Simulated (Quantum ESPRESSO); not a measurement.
```json
{"subject": "How BaO absorbs and reflects light", "lattice_ang": [[0.0, 2.75, 2.75], [2.75, 0.0, 2.75], [2.75, 2.75, 0.0]], "atoms": [["Ba", 0.0, 0.0, 0.0], ["O", 0.5, 0.5, 0.5]], "method": "DFT, PBE, plane waves with norm-conserving potentials (PseudoDojo), scalar-relativistic, independent-particle optical response without local fields and without the non-local commutator (and 2 further levels or steps)", "program": "Quantum ESPRESSO 7.5", "settings_of_one_run": "response mesh 11×11×11, line width 0.2 eV, cutoff 90 Ry", "cost": "4 runs, 8.1 min in all on 4 MPI ranks of Arm Neoverse V1, shared host (the runs of this entry)", "notes": "The database entry behind the starting cell differs from later determinations by our own check (about 0.7 % short). Excitons and phonon-assisted transitions are missing, and so are local fields; PBE gaps are as a rule too small, which pulls the onset down and ε∞ up. Spin-orbit coupling is left out although heavy atoms are present. epsilon.x leaves out the commutator of the non-local potential, so its intensities are off, as a rule too high.", "results": {"electronic_dielectric_constant_eps_infinity_mean_over_x_y_and_z_by_symmetry_where_fewer_were_run_independent_particles": "4.80", "main_peak_of_im_epsilon_first_axis": "7.56 eV"}}
```

[Machine, clock, banner and «Message from routine» lines are left out of the logs.]

[Logs are printed without paths, hosts, clocks, repeated set-up lines and the standing remarks that a program may print on its own settings, such as how far it seeks lower states.]

[Hosts, paths, dates, database ids (printed as entryN), source tags and the programs' standing remarks are cut or masked in the printed files.]
